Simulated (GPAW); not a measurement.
**KI (Pm-3m): G0W0 on several meshes in GPAW**

Aim: the GW shift of KI (Pm-3m) against the k mesh.

Method: LDA and many-body steps on it, plane waves, in GPAW 26.7.0.

Most raw output is cut from this account.

### Step 1. The starting structure

It takes space group Pm-3m (No. 221, cubic). The conventional cell has a = 4.291 Å, b = 4.291 Å, c = 4.291 Å, α = 90.00°, β = 90.00°, γ = 90.00°. K has 8 I at 3.72 Å nearest. I has 8 K at 3.72 Å nearest. Farther neighbours and most contacts between anions are not listed.

Coordinates:

```
K I
1.0
     4.29120    0.00000    0.00000
     0.00000    4.29120    0.00000
     0.00000    0.00000    4.29120
K I
1 1
Direct
  0.00000 0.00000 0.00000
  0.50000 0.50000 0.50000
```

The cell and positions are those that the Materials Project relaxed with its own functionals (PBE, PBE+U or r2SCAN), kept fixed. This is not the form that KI usually takes at ambient conditions. Spin-orbit coupling is left out unless a step names it.

### Step 2. Empty states on the mesh, 4×4×4 mesh, 373 bands

This step: GPAW 26.7.0; DFT, LDA, plane waves, PAW.

The sums over transitions need many empty states on a uniform mesh; this step solves for them.

Contents of run.py:

```python
import json
import numpy as np
from gpaw.mpi import world
from gpaw import GPAW

calc = GPAW('gs.gpw').fixed_density(kpts={'size': (4, 4, 4), 'gamma': True},
    parallel={'domain': 1, 'band': 1},
    txt='nscf.txt')
calc.diagonalize_full_hamiltonian(nbands=373)
calc.write('full.gpw', mode='all')
res = {}
kpts = calc.get_ibz_k_points()
res['kpts'] = kpts
res['eigenvalues'] = [calc.get_eigenvalues(kpt=k) for k in range(len(kpts))]
res['n_electrons'] = calc.get_number_of_electrons()

if world.rank == 0:
    with open('result.json', 'w') as f:
        json.dump(res, f, default=lambda x: x.tolist())
```

Command:

```bash
$ mpirun -n 4 gpaw python run.py
```

It took 21 s on 4 MPI ranks of Arm Neoverse V1, shared host; peak memory 1.6 GiB; 85 s of CPU time.

Numbers from this step:

```
gap                                                           : 2.996 eV
k of the valence top                                          : 0.5, 0.5, 0
k of the conduction bottom                                    : 0, 0, 0
least direct gap                                              : 3.365 eV
k points computed                                             : 10
lowest point of the top converged band, above the valence top : 152.7140 eV
```

On this mesh the gap is 2.996 eV.

### Step 3. 4×4×4

Now the one-shot GW correction: screening in the RPA, then the self-energy of the levels asked for.

This step: G0W0 on LDA, plane waves, PAW.

Contents of run.py:

```python
import json
import numpy as np
from gpaw.mpi import world
from gpaw.response.g0w0 import G0W0

gw = G0W0('full.gpw',
    filename='gw',
    kpts=[0, 7],
    bands=(6, 10),
    ecut=96,
    nbands=168,
    integrate_gamma='WS',
    ppa=True)
gw.calculate()
res = {mode: {k: v for k, v in r.items() if k != 'sigma_eskwn'}
       for mode, r in gw.all_results.items()}

if world.rank == 0:
    with open('result.json', 'w') as f:
        json.dump(res, f, default=lambda x: x.tolist())
```

Command:

```bash
$ mpirun -n 4 gpaw python run.py
```

It took 45 s on 4 MPI ranks; peak memory 1.1 GiB; 3 min of CPU time.

This step gave:

- G0W0 gap on the points computed: 4.990 eV
- least direct G0W0 gap on the computed points: 5.422 eV
- Z at the valence top: 0.8138
- Z at the conduction bottom: 0.8488
- starting gap on the mesh: 2.996 eV
- k of the valence top: 0.5, 0.5, 0
- k of the conduction bottom: 0, 0, 0

The gap on the mesh goes from 3.00 eV to 4.99 eV, a correction of +1.99 eV.

### Step 4. Empty states on the mesh, 2×2×2 mesh, 178 bands

This step: DFT, LDA, plane waves, PAW.

Contents of run.py:

```python
import json
import numpy as np
from gpaw.mpi import world
from gpaw import GPAW

calc = GPAW('gs.gpw').fixed_density(kpts={'size': (2, 2, 2), 'gamma': True},
    parallel={'domain': 1, 'band': 1},
    txt='nscf.txt')
calc.diagonalize_full_hamiltonian(nbands=178)
calc.write('full.gpw', mode='all')
res = {}
kpts = calc.get_ibz_k_points()
res['kpts'] = kpts
res['eigenvalues'] = [calc.get_eigenvalues(kpt=k) for k in range(len(kpts))]
res['n_electrons'] = calc.get_number_of_electrons()

if world.rank == 0:
    with open('result.json', 'w') as f:
        json.dump(res, f, default=lambda x: x.tolist())
```

Command:

```bash
$ mpirun -n 4 gpaw python run.py
```

Elapsed: 8.8 s, on 4 MPI ranks; peak memory 1.3 GiB.

This step gave:

- gap: 2.996 eV
- k of the valence top: 0.5, 0.5, 0
- k of the conduction bottom: 0, 0, 0
- least direct gap: 3.365 eV
- k points computed: 4
- lowest point of the top converged band, above the valence top: 90.0958 eV

On this mesh the gap is 2.996 eV.

### Step 5. 2×2×2

This step: G0W0 on LDA, plane waves, PAW.

Contents of run.py:

```python
import json
import numpy as np
from gpaw.mpi import world
from gpaw.response.g0w0 import G0W0

gw = G0W0('full.gpw',
    filename='gw',
    kpts=[0, 2],
    bands=(6, 10),
    ecut=96,
    nbands=168,
    integrate_gamma='WS',
    ppa=True)
gw.calculate()
res = {mode: {k: v for k, v in r.items() if k != 'sigma_eskwn'}
       for mode, r in gw.all_results.items()}

if world.rank == 0:
    with open('result.json', 'w') as f:
        json.dump(res, f, default=lambda x: x.tolist())
```

Command:

```bash
$ mpirun -n 4 gpaw python run.py
```

Run time: 11 s. Hardware: 4 MPI ranks; peak memory 1.1 GiB.

Numbers from this step:

| Property | Result |
| --- | --- |
| G0W0 gap on the points computed | 5.127 eV |
| least direct G0W0 gap on the computed points | 5.550 eV |
| Z at the valence top | 0.8136 |
| Z at the conduction bottom | 0.8421 |
| starting gap on the mesh | 2.996 eV |
| k of the valence top | 0.5, 0.5, 0 |
| k of the conduction bottom | 0, 0, 0 |

Against G0W0 in GPAW (4×4×4 mesh, 168 bands, screening to 96 eV, Godby-Needs plasmon pole), the gap moves by +0.137 eV.

### Step 6. The runs together

Times are wall times on 4 MPI ranks of Arm Neoverse V1, shared host, good to a factor of about two.

```csv
run,mesh,bands,screening cutoff (eV),DFT gap (eV),gap on the mesh (eV),direct (eV),time
4×4×4,4×4×4,168,96,2.996,4.990,5.422,45 s
2×2×2,2×2×2,168,96,2.996,5.127,5.550,11 s
```

### Step 7. Outcome

| Property | Result |
| --- | --- |
| 4×4×4 | 4.990 eV |
| 2×2×2 | 5.127 eV |
| known limits | not at the basis limit; no spin-orbit coupling; coarse k mesh |

**Reading.** 2×2×2: +0.137 eV against 4×4×4. Bands and cutoff are finite, so the gap is not at the basis limit. The miss can reach some tenths of an eV and take either sign; the mesh is an error of its own. These stock PAW sets were not made for GW; the filled d or f shell of I lies in the frozen core, which bears on start and correction. In the G0W0 runs levels were corrected at 2 k points alone, so a gap called «on the mesh» is the least over those, and an edge elsewhere would be missed. Mesh or cutoff lie under what a gap needs, so these runs test behaviour and cost; their gaps are not to be quoted. The many-body steps are scalar-relativistic: spin-orbit coupling is not in them.

[Paths, hosts, dates, memory and timing lines, banners, echoed tables and standing remarks are left out of the program output.]

[Logs are printed without paths, hosts, clocks, repeated set-up lines and the standing remarks that a program may print on its own settings, such as how far it seeks lower states.]

[Runs of the session that timed out or met a known fault of the program may be left out.]

[Hosts, paths, dates, database ids (printed as entryN), source tags and the programs' standing remarks are cut or masked in the printed files.]
